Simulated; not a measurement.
## G0W0 on several functionals: ZnSiAs2 (I-42d)

How much of the starting functional survives in the G0W0 gap of ZnSiAs2 (I-42d)?

Program: an electronic-structure code. Level of theory: G0W0 on several functionals, plane waves, PAW. Results are calculated unless marked as measured.

In doubt: masses and optical values from hybrid runs of this build are listed as unsure (steps 3, 4), which bears on the screening that GW takes from such a start.

### 1. The starting structure

The structure is tetragonal, space group I-42d (No. 122). The conventional cell has a = 5.607 Å, b = 5.607 Å, c = 10.939 Å, α = 90.00°, β = 90.00°, γ = 90.00°. Nearest to Zn lie 4 As at 2.45 Å. Nearest to Si lie 4 As at 2.37 Å. Nearest to As lie 2 Si at 2.37 Å and 2 Zn at 2.45 Å. Farther neighbours are not listed.

The cell and positions are those that the Materials Project relaxed with its own functionals (PBE, PBE+U or r2SCAN), kept fixed.

### 2. G0W0 on LDA

G0W0 replaces the xc potential by the self-energy, built once from these orbitals. Only a window of levels is corrected, while the sums run over the empty bands that the input names. This step takes PAW set soft_1 files.

This step: G0W0 on LDA, plane waves, PAW; PAW set soft_1.

input.yaml reads:

```yaml
crystal:
  lattice:
    - [-2.8034814401, 2.8034814401, 5.4693400406]
    - [2.8034814401, -2.8034814401, 5.4693400406]
    - [2.8034814401, 2.8034814401, -5.4693400406]
  atoms:
    - { symbol: Zn, position: [0.0, 0.0, 0.0] }
    - { symbol: Zn, position: [0.75, 0.25, 0.5] }
    - { symbol: Si, position: [0.5, 0.5, 0.0] }
    - { symbol: Si, position: [0.25, 0.75, 0.5] }
    - { symbol: As, position: [0.875, 0.86220828, 0.48720828] }
    - { symbol: As, position: [0.13779172, 0.625, 0.01279172] }
    - { symbol: As, position: [0.61220828, 0.125, 0.98720828] }
    - { symbol: As, position: [0.375, 0.38779172, 0.51279172] }
kpoints:
  mp_grid: { grid: [4, 4, 4] }
hamiltonian:
  xc: lda
  pseudopotentials: { kind: paw, paw: { folder: soft_1 }, xc_functional: pbe }
scf:
  occupations: { method: fixed }
gw:
  n_empty_bands: 438
  ecut_chi: 108
  qp_bands: [v2, c2]
  qp_kpoints: band_edges
  screening: { model: contour_deformation }
```

Started as:

```bash
dft run input.yaml --threads 24 --pin off --max-ram 82944MiB --backend cuda --events-out ev --progress --plain --runs-dir out --devices 1 --max-vram 78GiB
```

Numbers of over 12 decimals in the logs are rounded to 6 here.

What it wrote:

```text
GPUs: using 1 of 1 available (devices: 1).
Engine: dft, aarch64-unknown-linux-gnu
Pseudopotentials: kind: paw
Pseudopotential: Zn, paw, valence charge 12, recommended cutoff 420 eV (normal), soft_1/Zn.paw
Pseudopotential: Si, paw, valence charge 4, recommended cutoff 420 eV (normal), soft_1/Si.paw
Pseudopotential: As, paw, valence charge 15, recommended cutoff 420 eV (normal), soft_1/As.paw
Functional definition: SPW92
  exchange = slater_x
  correlation = pw_c
[...]
Crystal: 8 atoms, lattice volume = 171.945 Å³
Basis set: ecut = 420 eV, 3387 PW (Γ)
Bands: 56, of which v1, the nominal top of the filled ones, is band 46 counted from 1 (45 counted from 0)
Symmetry: 8 space group operations
Space group: I-42d (ITA 122), of the structure as read, at distance tolerance 5.6e-5 Å
k-points: 13 of 64 (time reversal used)
Non-local potential: Zn, projectors of the file, l = 0: 2, l = 1: 2, l = 2: 3, l = 3: 1
Non-local potential: Si, projectors of the file, l = 0: 2, l = 1: 2, l = 2: 1
Non-local potential: As, projectors of the file, l = 0: 2, l = 1: 2, l = 2: 3, l = 3: 1
PAW form: soft (Blöchl's): semilocal exchange-correlation on the pseudo side does not see the compensation charge
PAW frozen core: Zn, regenerated for the run's functional, and the local potential with it (the file was generated under x = pbe(κ = 0.804, μ = 0.219515), c = pbe(β = 0.066725))
PAW frozen core: Si, regenerated for the run's functional, and the local potential with it (the file was generated under x = pbe(κ = 0.804, μ = 0.219515), c = pbe(β = 0.066725))
PAW frozen core: As, regenerated for the run's functional, and the local potential with it (the file was generated under x = pbe(κ = 0.804, μ = 0.219515), c = pbe(β = 0.066725))
PAW one-centre angular grid: Zn, 590 points (default); XC on 64 Gauss nodes
PAW one-centre angular grid: Si, 110 points (default); XC on 64 Gauss nodes
PAW one-centre angular grid: As, 590 points (default); XC on 64 Gauss nodes
Initial density: superposition of atomic densities (chi_scale 0.1, normalization cell, long waves kept (reshape's long-wave potential 0.02 eV rms))
Initial wavefunctions: pseudopotential atomic-orbital guess
[...]
Functional: x = slater, c = lda
SCF iter   1: F=—  HF=-26806.511109 eV  |F-HF|=—  |Δ(HF+E_count)|=         —  Δρ=3.88e-2  dr2=2.10e0  ethr=3.10e-3  ⟨swp⟩=5.0  Hψ=2572  notcnv=0  defer=95
preconditioner: auto → Resta (q_TF=auto, 2.458 Å⁻¹)  ε∞=5.2  [insulator: Δε(μ)=1.034 eV  Ē_g=10.023 eV  n_scr=36 (ndim 8)  ℏωp=20.4 eV  f_vac=0.000  ε∞_Penn≈5.2]
SCF iter   2: F=—  HF=-26806.094840 eV  |F-HF|=—  |Δ(HF+E_count)|=   4.16e-1  Δρ=2.01e-2  dr2=6.15e-1  ethr=2.28e-3  ⟨swp⟩=2.0  Hψ=1090  notcnv=0  defer=93
SCF iter   3: F=—  HF=-26806.011010 eV  |F-HF|=—  |Δ(HF+E_count)|=   8.38e-2  Δρ=1.38e-2  dr2=1.98e-1  ethr=6.68e-4  ⟨swp⟩=2.0  Hψ=1008  notcnv=0  defer=90
SCF iter   4: F=—  HF=-26805.912650 eV  |F-HF|=—  |Δ(HF+E_count)|=   9.84e-2  Δρ=3.16e-3  dr2=1.24e-2  ethr=2.15e-4  ⟨swp⟩=2.2  Hψ=1162  notcnv=0  defer=99
SCF iter   5: F=—  HF=-26805.912063 eV  |F-HF|=—  |Δ(HF+E_count)|=   5.87e-4  Δρ=4.04e-4  dr2=3.77e-4  ethr=1.35e-5  ⟨swp⟩=2.5  Hψ=987  notcnv=0  defer=104
SCF iter   6: F=—  HF=-26805.912210 eV  |F-HF|=—  |Δ(HF+E_count)|=   1.47e-4  Δρ=2.31e-4  dr2=8.29e-5  ethr=4.10e-7  ⟨swp⟩=2.0  Hψ=1273  notcnv=0  defer=104
SCF iter   7: F=—  HF=-26805.912194 eV  |F-HF|=—  |Δ(HF+E_count)|=   1.62e-5  Δρ=6.95e-5  dr2=8.90e-6  ethr=9.02e-8  ⟨swp⟩=2.0  Hψ=1280  notcnv=0  defer=71
SCF iter   8: F=—  HF=-26805.912184 eV  |F-HF|=—  |Δ(HF+E_count)|=   9.61e-6  Δρ=2.69e-5  dr2=5.40e-7  ethr=9.68e-9  ⟨swp⟩=2.0  Hψ=1280  notcnv=0  defer=69
SCF iter   9: F=-26805.912185 eV  HF=-26805.912185 eV  |F-HF|=7.62e-9  |Δ(HF+E_count)|=   6.09e-7  Δρ=4.23e-6  dr2=2.26e-8  ethr=1.09e-10  ⟨swp⟩=12.0  Hψ=3451  notcnv=0
SCF 1 converged in 9 iterations: F = -26805.912185 eV  dr2 = 2.26e-8
  greatest PAW one-centre occupation: 0.999 electrons in one spin orbital (limit 2), on the As atom at site 6 (counted from 0), in its partial waves of l = 2
[...]
NSCF: frozen V_eff on 13 k-points
[...]
SCF converged after 9 iterations
[...]
k-point 12: bands = [... 42 lower, 5.4370, 5.4370, 6.1688, 6.1688, 8.6110, 8.6110, 8.7941, 8.7941, ... 6 higher]
--- G₀W₀: contour deformation, 7 samples at zero and on the imaginary axis and 1 off it, 64 q-points, 438 empty bands' worth ---
  eigenvalues of the whole cell's RPA ε∞ on this k-mesh (on a slab, of 1 + 4πα/V) = 15.9593, 15.9593, 17.7693; static W/v taken at q = 0 is 0.060601
  bands read: the sum over 484 bands ends inside a degenerate multiplet in 1 slot, whose members it reads at an even weight; the widest, k=0: bands 484 to 485 (counted from 1) at 1/2 each
  gw.qp_kpoints: band_edges: 8 of 13 stored k-points solved, in 1 pass; an edge of the gap read off the rows below is read off those points alone
    valence top: of the k-points left out ik 10 came nearest to being solved in a further pass, in band 46 (counted from 1, as in the quasiparticle table): it holds the edge there only if its correction is more favourable than any solved in that band by at least 0.689 eV; those differ by 0.067 eV
    conduction bottom: of the k-points left out ik 10 came nearest to being solved in a further pass, in band 47 (counted from 1, as in the quasiparticle table): it holds the edge there only if its correction is more favourable than any solved in that band by at least 0.579 eV; those differ by 0.466 eV
    ik  band        ε_KS         Σx   Σc(E_QP)       V_xc       Z   E_QP_lin       E_QP  E_QP is
     0    45      7.2395   -17.2277     1.0996   -15.8795  0.7621     6.9897     6.9909  root
     0    46      7.3720   -17.2848     1.1057   -15.9250  0.7618     7.1167     7.1180  root
     0    47      8.3123   -11.4139    -3.8294   -15.9383  0.7702     9.0219     9.0072  root
     0    48      8.4416    -7.2454    -3.6951   -11.1577  0.7768     8.6597     8.6588  root
     1    45      6.1358   -16.2909     1.5058   -14.4884  0.7478     5.8369     5.8392  root
     1    46      7.0379   -17.0527     1.2006   -15.5890  0.7597     6.7734     6.7749  root
     1    47      9.0850    -7.8177    -3.8600   -11.9614  0.7718     9.3706     9.3688  root
     1    48      9.5227   -10.0949    -4.0213   -14.5876  0.7569    10.0002     9.9941  root
     2    45      6.7274   -17.0272     1.4253   -15.3086  0.7555     6.4322     6.4341  root
     2    46      6.7274   -17.0272     1.4253   -15.3086  0.7555     6.4322     6.4341  root
     2    47      8.4876    -9.8309    -3.7217   -14.0148  0.7702     8.9548     8.9498  root
     2    48      8.4876    -9.8309    -3.7217   -14.0148  0.7702     8.9548     8.9498  root
     3    45      6.5106   -16.3222     1.2463   -14.8120  0.7560     6.2450     6.2466  root
     3    46      6.9930   -16.8326     1.1669   -15.4076  0.7588     6.7334     6.7348  root
     3    47      9.4464    -8.0570    -3.9803   -12.3263  0.7649     9.7374     9.7354  root
     3    48      9.5846   -10.2678    -4.0276   -14.7973  0.7575    10.0935    10.0864  root
     6    45      6.7338   -16.9657     1.3361   -15.3480  0.7567     6.4503     6.4521  root
     6    46      6.7988   -16.8678     1.2890   -15.3048  0.7568     6.5232     6.5249  root
     6    47      8.8711    -9.6710    -3.8183   -13.9488  0.7675     9.3358     9.3306  root
     6    48      9.1764    -8.4586    -3.8497   -12.6055  0.7674     9.4758     9.4737  root
     8    45      6.5878   -16.2879     1.2038   -14.8193  0.7568     6.3215     6.3230  root
     8    46      6.5878   -16.2879     1.2038   -14.8193  0.7568     6.3215     6.3230  root
     8    47      8.6676    -7.4628    -3.7345   -11.4586  0.7756     8.9302     8.9288  root
     8    48      9.4607    -9.1159    -3.9160   -13.3650  0.7603     9.7966     9.7938  root
     9    45      5.7668   -16.2819     1.6710   -14.3045  0.7445     5.4577     5.4603  root
     9    46      6.7935   -16.8030     1.2586   -15.2751  0.7573     6.5227     6.5242  root
     9    47      8.8503    -7.9832    -3.7651   -12.0086  0.7700     9.1122     9.1107  root
     9    48      9.1458    -8.0157    -3.8561   -12.1528  0.7693     9.4286     9.4268  root
    12    45      6.1688   -16.4531     1.6299   -14.5021  0.7495     5.8449     5.8476  root
    12    46      6.1688   -16.4531     1.6299   -14.5021  0.7495     5.8449     5.8476  root
    12    47      8.6110    -7.6502    -3.6764   -11.5557  0.7753     8.8411     8.8400  root
    12    48      8.6110    -7.6502    -3.6764   -11.5557  0.7753     8.8411     8.8400  root
```

The job ended after 11 s (1 × NVIDIA GB200 (shared by 2 runs) with 24 threads of Arm Neoverse V2, shared host; peak memory 2.2 GiB).

Reading the cycles: dr2 is the Hartree energy of the density residual (eV), the measure of convergence; HF is the Harris–Foulkes estimate of the energy, which meets the free energy F at convergence.

This step gave:

```
bands summed                                 : 484
RPA ε∞ on this mesh (eigenvalues)            : 15.96, 15.96, 17.77
plane waves in the screening matrix          : 445
q-points in the mesh                         : 64
G0W0 gap on the mesh                         : 1.541 eV
k of the valence top                         : 0, 0, 0
k of the conduction bottom                   : 0, 0, 0
starting gap on the mesh                     : 0.9403 eV
Z at the valence top                         : 0.7618
Z at the conduction bottom                   : 0.7768
least direct G0W0 gap on the computed points : 1.541 eV
```

The gap on the mesh goes from 0.94 eV to 1.54 eV, a correction of +0.60 eV, though a band edge has moved to another state.

### 3. G0W0 on HSE06

The same correction from a different start measures what one shot leaves open.

This step: G0W0 on HSE06, plane waves, PAW; PAW set soft_1.

input.yaml: that of step 2 with these lines changed.

```diff
@@ -17,4 +17,4 @@
 hamiltonian:
-  xc: lda
-  pseudopotentials: { kind: paw, paw: { folder: soft_1 }, xc_functional: pbe }
+  xc: hse06
+  pseudopotentials: { kind: paw, paw: { folder: soft_1 } }
 scf:
```

What it wrote:

```text
GPUs: using 1 of 1 available (devices: 1).
[...]
davidson cushion auto → on  (no smearing: the cushion is to keep the highest requested band from converging to the state above it; pin scf.eigensolver.cushion to override)
[...]
Crystal: 8 atoms, lattice volume = 171.945 Å³
Basis set: ecut = 420 eV, 3387 PW (Γ)
Bands: 56, of which v1, the nominal top of the filled ones, is band 46 counted from 1 (45 counted from 0)
[... 1 set-up line as in the run before ...]
[...]
k-points: 13 of 64 (time reversal used)
[...]
SCF iter   1: F=—  HF=-27335.983868 eV  |F-HF|=—  |Δ(HF+E_count)|=         —  Δρ=4.15e-2  dr2=2.08e0  ethr=1.00e-1  ⟨swp⟩=6.6  Hψ=2281  notcnv=0
[...]
SCF iter   2: F=—  HF=-27335.956456 eV  |F-HF|=—  |Δ(HF+E_count)|=   2.74e-2  Δρ=2.21e-2  dr2=6.41e-1  ethr=2.26e-3  ⟨swp⟩=5.2  Hψ=2198  notcnv=0
[...]
SCF iter   7: F=-27335.808211 eV  HF=-27335.808213 eV  |F-HF|=2.39e-6  |Δ(HF+E_count)|=   5.58e-5  Δρ=6.55e-5  dr2=3.62e-6  ethr=2.03e-7  ⟨swp⟩=3.0  Hψ=1813  notcnv=0
SCF 1 stopped early in 7 iterations: F = -27335.808211 eV  dr2 = 3.62e-6
[...]
Exchange kernel: α = 0.2500, screened, ω = 0.2079 Å⁻¹, Wigner–Seitz truncation, v(0) = 1046.6369 eV·Å³, q-mesh 4×4×4, nearest image of the exchange supercell L = 22.43 Å, pair-density grid 24×24×24, without the augmentation charges, whose exchange is taken in its separable form by FFT convolution over the k-point mesh (sized by the pseudopotential files, 40×40×30 at the most), smooth part of the exact exchange by density-matrix convolution in up to 5.42 GiB of GPU memory as planned if the GPU has room (build and FFT work areas not counted)
[...]
hybrid outer 1: dexx = +3.920e-2 eV, tail = 2.81e-4 eV
[...]
SCF 3 converged in 5 iterations: F = -27341.701172 eV  dr2 = 2.85e-8
[...]
hybrid outer 2: dexx = +4.871e-6 eV, tail = 2.09e-7 eV, Δε = 7.10e-3 eV (about 2.89e-4 eV left of the loop's levels)
[...]
k-point 12: bands = [... 42 lower, 5.1579, 5.1579, 5.9354, 5.9354, 9.1880, 9.1880, 9.3782, 9.3782]
  guard bands above this table: 6 of the run's 56 bands. The solve was not asked for them (output.publish_guard_bands: true or output.eigenvalues: true publishes all)
[...]
0    45      7.1055   -16.9959     1.1180   -15.6851  0.7932     6.9123     6.9126  root
     0    46      7.2348   -16.9820     1.1141   -15.6732  0.7932     7.0397     7.0401  root
     0    47      9.0141    -6.8379    -3.5476   -10.2942  0.8067     8.9229     8.9228  root
     0    48      9.2949   -10.8051    -3.7819   -14.7535  0.7995     9.4617     9.4613  root
     1    45      5.9385   -16.0393     1.4434   -14.4001  0.7817     5.7422     5.7427  root
     1    46      6.8867   -16.8504     1.2060   -15.4492  0.7910     6.6911     6.6915  root
     1    47      9.7220    -7.3843    -3.6869   -11.0122  0.8022     9.6629     9.6628  root
     1    48     10.2873    -9.6056    -3.8689   -13.5391  0.7889    10.3519    10.3518  root
[...]
12    45      5.9354   -16.2321     1.5680   -14.4640  0.7822     5.7348     5.7353  root
    12    46      5.9354   -16.2321     1.5680   -14.4640  0.7822     5.7348     5.7353  root
    12    47      9.1880    -7.1648    -3.5496   -10.6346  0.8053     9.1083     9.1082  root
    12    48      9.1880    -7.1648    -3.5496   -10.6346  0.8053     9.1083     9.1082  root
```

Elapsed: 35 s, on 1 × NVIDIA GB200 (shared by 2 runs) with 24 threads; peak memory 2.6 GiB.

This step gave:

- bands summed: 484
- RPA ε∞ on this mesh (eigenvalues): 9.099, 9.099, 9.307
- plane waves in the screening matrix: 445
- q-points in the mesh: 64
- G0W0 gap on the mesh: 1.883 eV
- k of the valence top: 0, 0, 0
- k of the conduction bottom: 0, 0, 0
- starting gap on the mesh: 1.779 eV
- Z at the valence top: 0.7932
- Z at the conduction bottom: 0.8067
- least direct G0W0 gap on the computed points: 1.883 eV

Against the run with 4×4×4 mesh, 438 empty bands, screening to 108 eV, PAW set soft_1 files on LDA, the gap moves by +0.34 eV, while the start moved by +0.84 eV.

### 4. G0W0 on PBE0

This step: G0W0 on PBE0, plane waves, PAW; PAW set soft_1.

input.yaml: that of step 3 with these lines changed.

```diff
@@ -17,3 +17,3 @@
 hamiltonian:
-  xc: hse06
+  xc: pbe0
   pseudopotentials: { kind: paw, paw: { folder: soft_1 } }
```

What it wrote:

```text
GPUs: using 1 of 1 available (devices: 1).
[...]
Crystal: 8 atoms, lattice volume = 171.945 Å³
Basis set: ecut = 420 eV, 3387 PW (Γ)
Bands: 56, of which v1, the nominal top of the filled ones, is band 46 counted from 1 (45 counted from 0)
[... 1 set-up line as in the run before ...]
[...]
k-points: 13 of 64 (time reversal used)
[...]
1    46      6.5558   -16.8832     1.1477   -15.7921  0.8049     6.6124     6.6124  root
     1    47     10.0506    -7.3632    -3.6008   -10.6686  0.8152     9.7560     9.7553  root
     1    48     10.6195    -9.5847    -3.7865   -13.2070  0.8029    10.4554    10.4551  root
[...]
12    45      5.5815   -16.2515     1.4866   -14.8221  0.7974     5.6386     5.6387  root
    12    46      5.5815   -16.2515     1.4866   -14.8221  0.7974     5.6386     5.6387  root
    12    47      9.5085    -7.1401    -3.4726   -10.2989  0.8180     9.1955     9.1947  root
    12    48      9.5085    -7.1401    -3.4726   -10.2989  0.8180     9.1955     9.1947  root
```

Wall time 35 s (1 × NVIDIA GB200 (shared by 2 runs) with 24 threads); peak memory 2.5 GiB; 1.8 min of CPU time.

This step gave:

```
bands summed                                 : 484
RPA ε∞ on this mesh (eigenvalues)            : 7.847, 7.847, 7.965
plane waves in the screening matrix          : 445
G0W0 gap on the mesh                         : 2.044 eV
k of the valence top                         : 0, 0, 0
k of the conduction bottom                   : 0, 0, 0
starting gap on the mesh                     : 2.420 eV
least direct G0W0 gap on the computed points : 2.044 eV
```

Against the run with 4×4×4 mesh, 438 empty bands, screening to 108 eV, PAW set soft_1 files on HSE06, the gap moves by +0.16 eV, while the start moved by +0.64 eV.

### 5. The starts together

All on the 4×4×4 mesh with 438 empty bands and screening to 108 eV. Times are wall times on 1 × NVIDIA GB200 (shared by 2 runs) with 24 threads of Arm Neoverse V2, shared host, good to a factor of about two.

```tsv
start	starting gap (eV)	shift (eV)	G0W0 gap (eV)	RPA ε∞ (harmonic mean)	Z (valence, conduction)	time
LDA	0.94	+0.60	1.54	16.52	0.76, 0.78	11 s
HSE06	1.78	+0.10	1.88	9.17	0.79, 0.81	35 s
PBE0	2.42	−0.38	2.04	7.89	0.81, 0.82	35 s
```

How the two edges are built up, in eV (the quasiparticle level is the starting level plus Σx plus Σc less Vxc):

```tsv
run	edge	start	Σx	Σc	Vxc	Z	QP
LDA	valence top	7.37	-17.28	1.11	-15.93	0.76	7.12
LDA	conduction bottom	8.44	-7.25	-3.70	-11.16	0.78	8.66
HSE06	valence top	7.23	-16.98	1.11	-15.67	0.79	7.04
HSE06	conduction bottom	9.01	-6.84	-3.55	-10.29	0.81	8.92
PBE0	valence top	6.91	-17.00	1.06	-15.99	0.81	6.96
PBE0	conduction bottom	9.34	-6.83	-3.47	-9.97	0.82	9.01
```

For a hybrid start, Vxc holds its share of exact exchange. Where G0W0 reorders the edges (LDA), the two states listed lie further apart at the start than the starting gap.

### 6. Summary of results

| Item | Value |
| --- | --- |
| G0W0@LDA | 1.54 eV (start 0.94 eV) |
| G0W0@HSE06 | 1.88 eV (start 1.78 eV) |
| G0W0@PBE0 | 2.04 eV (start 2.42 eV) |
| known limits | not at the basis limit; no spin-orbit coupling |

What this shows: The starting gaps span 1.48 eV and the G0W0 gaps 0.50 eV. Between LDA and PBE0, 0.50 eV of the 1.48 eV survives, 34 %. PBE0 screens less than LDA (ε∞ 7.89 against 16.52). Of the 0.50 eV by which its G0W0 gap is higher, the correlation part gives +0.27 eV, and exchange with the one-particle terms, which follow the orbitals, +0.23 eV. On PBE0 the correction is negative: that start lies above its own G0W0 value. The smallest correction, +0.10 eV, is on HSE06, the start nearest to reproducing itself. Bands and cutoff are finite, so the gap is not at the basis limit. The miss can reach some tenths of an eV and take either sign; the mesh is an error of its own. The program warns that the mesh is coarse for exact exchange, which bears on the hybrid start's gap. The many-body steps are scalar-relativistic: spin-orbit coupling is not in them.

[Paths, hosts, dates, memory and timing lines, banners, echoed tables and standing remarks are left out of the program output.]

[Logs are printed without paths, hosts, clocks, repeated set-up lines and the standing remarks that a program may print on its own settings, such as how far it seeks lower states.]

[Runs of the session that timed out or met a known fault of the program may be left out.]

[Cells called generated may have been cut or substituted from an entry of the Crystallography Open Database or the Materials Project.]

[Hosts, paths, dates, database ids (printed as entryN), source tags and the programs' standing remarks are cut or masked in the printed files.]
